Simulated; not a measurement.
# Angle-resolved view of monolayer TbCl, part 2 of 4

How far below the vacuum do the levels of monolayer TbCl lie, and where along the normal do they sit? Spin–orbit coupling is left out of the bands unless a step names it.

DFT, LDA+U, plane-wave PAW, default files, scalar-relativistic.

So far. Step 2 (The crystal that the slab is cut from): This run is spin-polarised, with a net moment of 13.62 μB a cell. At the Fermi level the DOS is 2.23 states/eV a cell, and on the broadened curves Tb 5d holds 74 % of the total there.

In doubt: too few empty bands were carried, so the values of those runs are not to be relied on; a part-filled 4f shell, where there is one, can sit in one of many states, so energies may not be the lowest and differences between runs may mislead; derivatives with an open 4f shell can jump between states, which bears on forces and vibrations.

**3. Relaxing the atoms**

System of this step: TbCl. The cell holds 4 atoms: 2 Cl and 2 Tb. Its edges and angles: a = 3.770 Å, b = 3.770 Å, c = 21.292 Å, α = 90.0°, β = 90.0°, γ = 120.0°. It derives from TbCl. How the cell was made: sheets cut from a layered crystal; 1 sheet. Regions: L1, 1 atom (1 Cl); L2, 1 atom (1 Tb); L3, 1 atom (1 Tb); rest, 1 atom (1 Cl). Vacuum lies along c.

The cut or typed positions aren't at rest, and spectra shift with geometry, so the relaxation comes first. A dispersion term is on. Its parameters are those fitted for PBE, a rough choice beside LDA, which binds strongly by itself.

Contents of input.yaml:

```yaml
crystal:
  lattice:
    - [3.770019987, 0.0, 0.0]
    - [-1.885009993, 3.264933081, 0.0]
    - [0.0, 0.0, 21.2916793481]
  atoms:
    - { symbol: Cl, position: [0.333333333, 0.666666667, 0.647749721] }
    - { symbol: Tb, position: [0.0, 0.0, 0.566031892], spin: 6.0 }
    - { symbol: Tb, position: [0.666666667, 0.333333333, 0.433968108], spin: 6.0 }
    - { symbol: Cl, position: [0.333333333, 0.666666667, 0.352250279] }
magnetization:
  spin_polarized: true
kpoints:
  mp_grid: { grid: [12, 12, 1] }
scf:
  occupations: { method: fermi_dirac, width: 0.05 }
  n_extra_bands: 8
hamiltonian:
  xc: lda
  pseudopotentials: { kind: paw }
  dispersion: d3bj
  hubbard: [{ species: Tb, l: f, u_eff: 6 }]
output:
  forces: true
  write_potential: true
  volumetric_format: []
relax:
  f_tol: 0.03
  max_steps: 45
```

Command:

```console
$ dft run input.yaml --threads 4 --pin off --max-ram 12288MiB --backend cpu --events-out ev --progress --plain --runs-dir out
```

Numbers of over 12 decimals in the logs are rounded to 6 here.

Log:

```text
[...]
Warning: the engine holds no damping parameters fitted to this dispersion correction and functional, so the run takes those fitted to pbe (hamiltonian.dispersion, under Limitations)
[...]
Crystal: 4 atoms, lattice volume = 262.076 Å³
Basis set: ecut = 420 eV, 5147 PW (Γ)
Bands: 34, of which v1, the nominal top of the filled ones, is band 26 counted from 1 (25 counted from 0)
Symmetry: 12 space group operations
[...]
k-points: 19 of 144
[...]
Starting moments: Σ|m| = 12 μB on 2 of 4 sites
[...]
SCF iter   1: F=—  HF=-21557.306636 eV  |F-HF|=—  |Δ(HF+E_count)|=         —  Δρ=2.22e-1 (↑9.92e-2 ↓2.22e-1)  dr2=3.45e1  dr2_m=6.12e1  M=14.488 μB ∫|m|=14.687 μB  β_m=1.00  ethr=3.10e-3  ⟨swp⟩=7.3  Hψ=5763  notcnv=0
[...]
SCF iter  10: F=—  HF=-21560.666997 eV  |F-HF|=—  |Δ(HF+E_count)|=   1.40e-1  Δρ=2.23e-4 (↑2.13e-4 ↓2.23e-4)  dr2=2.83e-4  dr2_m=3.95e-5  M=13.704 μB ∫|m|=13.747 μB  β_m=0.30  ethr=2.08e-6  ⟨swp⟩=2.0  Hψ=2815  notcnv=0
[...]
spin-set hold released at iteration 10 (site moments contracting): the magnetisation degrees of freedom join the quasi-Newton model from the next iteration; the mixer history was flushed
SCF iter  11: F=—  HF=-21560.737170 eV  |F-HF|=—  |Δ(HF+E_count)|=   7.02e-2  Δρ=2.58e-4 (↑1.28e-4 ↓2.58e-4)  dr2=5.38e-5  dr2_m=6.08e-5  M=13.703 μB ∫|m|=13.747 μB  β_m=0.65  ethr=5.44e-7  ⟨swp⟩=2.2  Hψ=2561  notcnv=0
[...]
SCF iter  20: F=-21560.810262 eV  HF=-21560.810262 eV  |F-HF|=4.47e-9  |Δ(HF+E_count)|=   3.60e-8  Δρ=5.86e-7 (↑5.86e-7 ↓3.05e-7)  dr2=5.64e-9  dr2_m=2.67e-10  M=13.707 μB ∫|m|=13.751 μB  ethr=5.31e-10  ⟨swp⟩=8.5  Hψ=10116  notcnv=0
WARN: the highest band holds 2.482e-3 of 1 at k-index 6 (spin ↑), k = (0.0000, -0.5000, 0.0000), over the threshold 1e-3 (by scf.eigensolver.empty_state_threshold) — raise scf.n_extra_bands (try 39 bands in all)
SCF 1 converged in 20 iterations: F = -21560.810262 eV  dr2 = 5.64e-9
[...]
relax step   1: F+E_penalty+E_count = -21560.81026190 eV  Δ(F+E_penalty+E_count) = +0.000e0 eV  max|allowed force component| = 5.268e-1 eV/Å  Δτ_max = 0.0000 Å  (20 SCF iters, dr2 threshold 2.25e-5 eV, accepted)
[...]
Starting moments: Σ|m| = 12 μB on 2 of 4 sites; this step starts from the density that it was given
[...]
iter 1 solved again at ethr=5.90e-4 eV; its pass at ethr=3.10e-3 eV (dr2=3.07e-1 eV) is discarded
SCF iter   1: F=—  HF=-21559.462011 eV  |F-HF|=—  |Δ(HF+E_count)|=         —  Δρ=4.92e-2 (↑3.64e-2 ↓4.92e-2)  dr2=3.13e-1  dr2_m=4.37e0  M=13.770 μB ∫|m|=13.800 μB  β_m=0.30  ethr=5.90e-4  ⟨swp⟩=1.4  Hψ=6493  notcnv=0  defer=15
[...]
spin=Collinear: Resta preconditioning applied to the charge; magnetization (m = ρ↑ − ρ↓) channel mixes plain (no charge-response kernel on spin).
SCF iter   2: F=—  HF=-21560.140781 eV  |F-HF|=—  |Δ(HF+E_count)|=   6.79e-1  Δρ=3.48e-2 (↑2.68e-2 ↓3.48e-2)  dr2=9.02e-2  dr2_m=2.27e0  M=13.766 μB ∫|m|=13.795 μB  β_m=0.65  ethr=5.90e-4  ⟨swp⟩=2.5  Hψ=2477  notcnv=0  defer=17
[...]
SCF iter   6: F=-21560.881453 eV  HF=-21560.881469 eV  |F-HF|=1.57e-5  |Δ(HF+E_count)|=   2.04e-6  Δρ=3.88e-5 (↑3.88e-5 ↓2.83e-5)  dr2=8.30e-6  dr2_m=8.94e-7  M=13.761 μB ∫|m|=13.791 μB  ethr=3.34e-8  ⟨swp⟩=13.4  Hψ=14103  notcnv=0
SCF 2 converged in 6 iterations: F = -21560.881453 eV  dr2 = 8.30e-6
relax step   2: F+E_penalty+E_count = -21560.88145317 eV  Δ(F+E_penalty+E_count) = -7.119e-2 eV  max|allowed force component| = 4.469e-1 eV/Å  Δτ_max = 0.1946 Å  (6 SCF iters, dr2 threshold 1.73e-5 eV, accepted)
SCF iter   1: F=—  HF=-21560.711484 eV  |F-HF|=—  |Δ(HF+E_count)|=         —  Δρ=1.81e-2 (↑1.34e-2 ↓1.81e-2)  dr2=2.70e-2  dr2_m=5.91e-1  M=13.750 μB ∫|m|=13.782 μB  β_m=0.30  ethr=2.94e-4  ⟨swp⟩=4.2  Hψ=3599  notcnv=0  defer=21
[...]
SCF iter   6: F=-21560.898332 eV  HF=-21560.898339 eV  |F-HF|=6.84e-6  |Δ(HF+E_count)|=   3.36e-5  Δρ=4.89e-5 (↑3.52e-5 ↓4.89e-5)  dr2=5.61e-6  dr2_m=2.95e-6  M=13.750 μB ∫|m|=13.781 μB  ethr=2.40e-8  ⟨swp⟩=12.1  Hψ=13536  notcnv=0
SCF 3 converged in 6 iterations: F = -21560.898332 eV  dr2 = 5.61e-6
relax step   3: F+E_penalty+E_count = -21560.89833210 eV  Δ(F+E_penalty+E_count) = -1.688e-2 eV  max|allowed force component| = 2.540e-2 eV/Å  Δτ_max = 0.0425 Å  (6 SCF iters, dr2 threshold 1.25e-5 eV, accepted)
[...]
relax step   4: F+E_penalty+E_count = -21560.89833739 eV  Δ(F+E_penalty+E_count) = -5.283e-6 eV  max|allowed force component| = 2.532e-2 eV/Å  Δτ_max = 0.0000 Å  (4 SCF iters, accepted)
[...]
relax step   5: F+E_penalty+E_count = -21560.91598462 eV  Δ(F+E_penalty+E_count) = -1.765e-2 eV  max|allowed force component| = 4.394e-2 eV/Å  Δτ_max = 0.0000 Å  (2 SCF iters, accepted)
[...]
relax step   6: F+E_penalty+E_count = -21560.89172444 eV  Δ(F+E_penalty+E_count) = +2.426e-2 eV  max|allowed force component| = 4.113e-1 eV/Å  Δτ_max = 0.0631 Å  (11 SCF iters, rejected (line search))
[...]
relax step   7: F+E_penalty+E_count = -21560.91611804 eV  Δ(F+E_penalty+E_count) = -1.334e-4 eV  max|allowed force component| = 1.336e-2 eV/Å  Δτ_max = 0.0033 Å  (11 SCF iters, accepted)
[...]
relax step   8: F+E_penalty+E_count = -21560.91613126 eV  Δ(F+E_penalty+E_count) = -1.322e-5 eV  max|allowed force component| = 3.462e-3 eV/Å  Δτ_max = 0.0008 Å  (6 SCF iters, accepted)
[...]
SCF converged after 6 iterations
Magnetization: 13.7360 μB (32.8680 up, 19.1320 down)
Absolute magnetization: 13.7703 μB (∫|ρ↑−ρ↓|, with the PAW one-centre terms)
[...]
Per-site moments (μB) at R_I (Å): [(0.00478741, 1.125328), (6.247964, 1.125328), (6.234261, 1.125275), (0.00159006, 1.125275)]
Free energy (F): -21560.916131 eV
[...]
Internal energy: -21560.898715 eV  (E = F + TS)
E sigma→0 (E₀):  -21560.907423 eV
Entropy (-TS):   -0.017416 eV (-4.354 meV/atom)
Fermi energy:    1.455202 eV
[...]
--- Forces (eV/Å), atoms counted from 1 ---
  atom   1  Cl     0.00000000    -0.00000000    -0.00335897
  atom   2  Tb     0.00000000    -0.00000000     0.00206837
  atom   3  Tb    -0.00000000     0.00000000    -0.00212328
  atom   4  Cl    -0.00000000    -0.00000000     0.00347778
  max |Σ_I F_I| component: 6.39e-5 eV/Å
--- Band table (eV; the first three rows and the last of 38) ---
  k-point 0 ↑: bands = [... 22 lower, -6.7427, -6.6621, -4.6483, -4.3559, -3.3111, -3.3111, -3.2309, -3.2309, ... 4 higher]
  k-point 1 ↑: bands = [... 22 lower, -6.7375, -6.6598, -4.5747, -4.3035, -3.4407, -3.3950, -3.3261, -3.2446, ... 4 higher]
  k-point 2 ↑: bands = [... 22 lower, -6.7230, -6.6533, -4.3864, -4.1757, -3.8113, -3.7001, -3.3678, -3.2870, ... 4 higher]
  k-point 18 ↓: bands = [... 22 lower, 2.7917, 2.8177, 2.8254, 2.8652, 2.8840, 2.9787, 2.9988, 3.0363, ... 4 higher]
Occupation matrices written to <dir>
[...]
--- Relaxed structure (8 steps of the walk, 7 accepted, 0 SCFs on fresh bases) ---
  F+E_penalty+E_count = -21560.91613126 eV   max|allowed force component| = 3.462e-3 eV/Å
  atoms:
    - { symbol: Cl, position: [0.333333, 0.666667, 0.639956], spin: 0.0 }
    - { symbol: Tb, position: [4.225695841031387e-18, 1.5478721555559192e-17, 0.562715], spin: 6.0 }
    - { symbol: Tb, position: [0.666667, 0.333333, 0.437280], spin: 6.0 }
    - { symbol: Cl, position: [0.333333, 0.666667, 0.360049], spin: 0.0 }
[...]
Stability of the state it starts from, as read at its close in the collinear treatment: not read negative (Ritz values of 1 − χ₀K, real part plus size of imaginary part, from 0.94 to 0.98, by its mixing steps under the symmetry group of the SCF that read it); nothing settles its magnetic order
[...]
SCF iter   2: F=-21560.916131 eV  HF=-21560.916131 eV  |F-HF|=5.47e-9  |Δ(HF+E_count)|=   1.87e-7  Δρ=8.79e-7 (↑8.79e-7 ↓6.50e-7)  dr2=6.73e-9  dr2_m=9.52e-10  M=13.736 μB ∫|m|=13.770 μB  ethr=3.49e-11  ⟨swp⟩=4.5  Hψ=4105  notcnv=0
SCF 1 converged in 2 iterations: F = -21560.916131 eV  dr2 = 6.73e-9
[...]
SCF iter  15: F=—  HF=-21560.502471 eV  |F-HF|=—  |Δ(HF+E_count)|=   2.92e-1  Δρ=5.00e-3 (↑4.98e-3 ↓5.00e-3)  dr2=2.53e-1  dr2_m=5.43e-4  M=-0.011 μB ∫|m|=13.453 μB  β_m=0.30  ethr=4.55e-5  ⟨swp⟩=3.3  Hψ=2206  notcnv=0  defer=43
[...]
spin-set hold released at iteration 15 (site moments' squared step at or under half its running peak, from the soft ceiling on): the magnetisation degrees of freedom join the quasi-Newton model from the next iteration; the mixer history was flushed
SCF iter  16: F=—  HF=-21560.598827 eV  |F-HF|=—  |Δ(HF+E_count)|=   9.64e-2  Δρ=2.38e-3 (↑2.38e-3 ↓2.13e-3)  dr2=3.62e-1  dr2_m=1.10e-3  M=0.019 μB ∫|m|=13.433 μB  β_m=0.39  ethr=4.55e-5  ⟨swp⟩=5.6  Hψ=3800  notcnv=0  defer=46
[...]
SCF iter  35: F=-21560.721330 eV  HF=-21560.721330 eV  |F-HF|=9.46e-11  |Δ(HF+E_count)|=  5.09e-11  Δρ=1.55e-7 (↑5.84e-8 ↓1.55e-7)  dr2=6.77e-11  dr2_m=2.00e-11  M=-0.000 μB ∫|m|=13.502 μB  ethr=1.36e-12  ⟨swp⟩=1.3  Hψ=3563  notcnv=0
SCF 2 converged in 35 iterations: F = -21560.721330 eV  dr2 = 6.77e-11
[...]
SCF iter  12: F=-21560.898356 eV  HF=-21560.898356 eV  |F-HF|=1.45e-8  |Δ(HF+E_count)|=   3.94e-7  Δρ=3.35e-6 (↑3.35e-6 ↓2.65e-6)  dr2=3.74e-8  dr2_m=1.62e-8  M=13.749 μB ∫|m|=13.781 μB  ethr=1.92e-10  ⟨swp⟩=3.8  Hψ=5056  notcnv=0
SCF 3 converged in 12 iterations: F = -21560.898356 eV  dr2 = 3.74e-8
[...]
SCF iter  12: F=-21560.933957 eV  HF=-21560.933957 eV  |F-HF|=2.47e-9  |Δ(HF+E_count)|=  1.02e-10  Δρ=1.75e-6 (↑1.75e-6 ↓7.37e-7)  dr2=5.60e-9  dr2_m=1.99e-9  M=13.717 μB ∫|m|=13.755 μB  ethr=1.07e-11  ⟨swp⟩=1.5  Hψ=7776  notcnv=0
SCF 4 converged in 12 iterations: F = -21560.933957 eV  dr2 = 5.60e-9
[...]
SCF iter   2: F=-21560.933957 eV  HF=-21560.933957 eV  |F-HF|=8.04e-10  |Δ(HF+E_count)|=  4.95e-10  Δρ=1.20e-6 (↑1.20e-6 ↓4.59e-7)  dr2=2.39e-9  dr2_m=1.04e-9  M=13.717 μB ∫|m|=13.755 μB  ethr=1.08e-11  ⟨swp⟩=3.0  Hψ=3768  notcnv=0
SCF 5 converged in 2 iterations: F = -21560.933957 eV  dr2 = 2.39e-9
Symmetry: 1 space group operations
k-points: 74 of 144 (time reversal used)
[...]
SCF iter  16: F=-21560.771370 eV  HF=-21560.771370 eV  |F-HF|=3.95e-9  |Δ(HF+E_count)|=   4.18e-9  Δρ=2.74e-7 (↑9.89e-8 ↓2.74e-7)  dr2=5.94e-11  dr2_m=5.32e-11  M=0.000 μB ∫|m|=13.413 μB  ethr=1.00e-12  ⟨swp⟩=1.0  Hψ=4660  notcnv=0
SCF 6 converged in 16 iterations: F = -21560.771370 eV  dr2 = 5.94e-11
[...]
SCF iter   1: F=—  HF=-21560.933957 eV  |F-HF|=—  |Δ(HF+E_count)|=         —  Δρ=1.23e-6 (↑1.23e-6 ↓4.68e-7)  dr2=2.41e-9  dr2_m=1.10e-9  M=13.717 μB ∫|m|=13.755 μB  β_m=0.30  ethr=3.84e-8  ⟨swp⟩=6.3  Hψ=16399  notcnv=0
eigensolver tolerance schedule: the retry pair's looser diagonalisation over-reported the residual by 8281.49 of it (diagonalisation noise at 0.11 of the residual, at the tolerance the schedule requests for it); recorded, not acted on — ethr = c·dr2/N_el stays at c = 1.0e-1
SCF iter   2: F=-21560.933957 eV  HF=-21560.933957 eV  |F-HF|=6.74e-9  |Δ(HF+E_count)|=   6.98e-8  Δρ=8.72e-7 (↑8.72e-7 ↓3.99e-7)  dr2=7.86e-9  dr2_m=5.93e-10  M=13.717 μB ∫|m|=13.755 μB  ethr=4.63e-12  ⟨swp⟩=11.5  Hψ=14287  notcnv=0
SCF 7 converged in 2 iterations: F = -21560.933957 eV  dr2 = 7.86e-9
relax step   9: F+E_penalty+E_count = -21560.93395673 eV  Δ(F+E_penalty+E_count) = -1.783e-2 eV  max|allowed force component| = 1.226e-2 eV/Å  Δτ_max = 0.0000 Å  (2 SCF iters, accepted)
[...]
SCF converged after 2 iterations
Magnetization: 13.7174 μB (32.8587 up, 19.1413 down)
Absolute magnetization: 13.7554 μB (∫|ρ↑−ρ↓|, with the PAW one-centre terms)
[...]
Per-site moments (μB) at R_I (Å): [(0.00204435, 1.125328), (6.237244, 1.125328), (6.237206, 1.125275), (0.0020605, 1.125275)]
Free energy (F): -21560.933957 eV
[...]
Internal energy: -21560.915871 eV  (E = F + TS)
E sigma→0 (E₀):  -21560.924914 eV
Entropy (-TS):   -0.018086 eV (-4.522 meV/atom)
Fermi energy:    1.434620 eV
[...]
--- Forces (eV/Å), atoms counted from 1 ---
  atom   1  Cl    -0.00000000     0.00000000    -0.00009913
  atom   2  Tb     0.00000000     0.00000000     0.01226491
  atom   3  Tb    -0.00000000    -0.00000000    -0.01102068
  atom   4  Cl     0.00000000    -0.00000000    -0.00114526
  max |Σ_I F_I| component: 1.57e-7 eV/Å
--- Band table (eV; the first three rows and the last of 52) ---
  k-point 0 ↑: bands = [... 22 lower, -6.6536, -6.6375, -4.6542, -4.3661, -3.3125, -3.3125, -3.2436, -3.2436, ... 4 higher]
  k-point 1 ↑: bands = [... 22 lower, -6.6514, -6.6352, -4.5803, -4.3140, -3.4353, -3.4130, -3.3275, -3.2570, ... 4 higher]
  k-point 2 ↑: bands = [... 22 lower, -6.6443, -6.6288, -4.3911, -4.1868, -3.8142, -3.7062, -3.3689, -3.2987, ... 4 higher]
  k-point 25 ↓: bands = [... 22 lower, 2.7434, 2.8137, 2.8449, 2.8453, 2.8874, 3.0241, 3.0253, 3.0844, ... 4 higher]
Occupation matrices written to <dir>
--- Relaxed structure (9 steps of the walk, 8 accepted, 0 SCFs on fresh bases) ---
  F+E_penalty+E_count = -21560.93395673 eV   max|allowed force component| = 1.226e-2 eV/Å
  atoms:
    - { symbol: Cl, position: [0.333333, 0.666667, 0.639956] }
    - { symbol: Tb, position: [4.225695841031387e-18, 1.5478721555559192e-17, 0.562715] }
    - { symbol: Tb, position: [0.666667, 0.333333, 0.437280] }
    - { symbol: Cl, position: [0.333333, 0.666667, 0.360049] }
```

It took 12 min on 4 threads of Arm Neoverse V1, shared host; peak memory 2.8 GiB; 47 min of CPU time.

Step by step:

```csv
step,energy less that of the first step (eV),largest force component (eV/Å)
1,0.0000,0.5268
2,-0.0712,0.4469
3,-0.0881,0.0254
4,-0.0881,0.0253
5,-0.1057,0.0439
6,-0.0815,0.4113
7,-0.1059,0.0134
8,-0.1059,0.0035
9,-0.1237,0.0123
```

Relaxation step 6 was tried and not accepted.

The atoms that moved most (Å):

```csv
atom,dx,dy,dz,length
Cl4,0.000,0.000,0.166,0.166
Cl1,0.000,0.000,-0.166,0.166
Tb2,0.000,0.000,-0.071,0.071
Tb3,0.000,0.000,0.071,0.071
```

The relaxed structure:

```xyz
4
Lattice="3.7700 0.0000 0.0000 -1.8850 3.2649 0.0000 0.0000 0.0000 21.2917" Properties=species:S:1:pos:R:3
Cl    0.0000    2.1766   13.6257
Tb    0.0000    0.0000   11.9811
Tb    1.8850    1.0883    9.3104
Cl    0.0000    2.1766    7.6660
```

This step gave:

| Quantity | Value |
| --- | --- |
| free energy | -21560.9340 eV |
| energy at zero smearing | -21560.9249 eV |
| smearing term TS | 0.01809 eV |
| Fermi energy | 1.435 eV |
| magnetization | 13.72 μB |
| absolute magnetization | 13.76 μB |
| site moments | 0.002044, 6.237, 6.237, 0.002061 μB |
| symmetry operations | 3 |
| work function, upper face | 4.35 eV |
| work function, lower face | 4.35 eV |

The relaxation ends 31 meV an atom lower, with a largest force component of 0.012 eV/Å.

(Part 2 of 4 ends here.)

[Logs are printed without paths, hosts, clocks, repeated set-up lines and the standing remarks that a program may print on its own settings, such as how far it seeks lower states.]

[Hosts, paths, dates, database ids (printed as entryN), source tags and the programs' standing remarks are cut or masked in the printed files.]

[Maps of the electrostatic potential energy from the program leave out the sawtooth potential of an applied field or a dipole correction, so their vacuum need not be flat; work functions include it.]
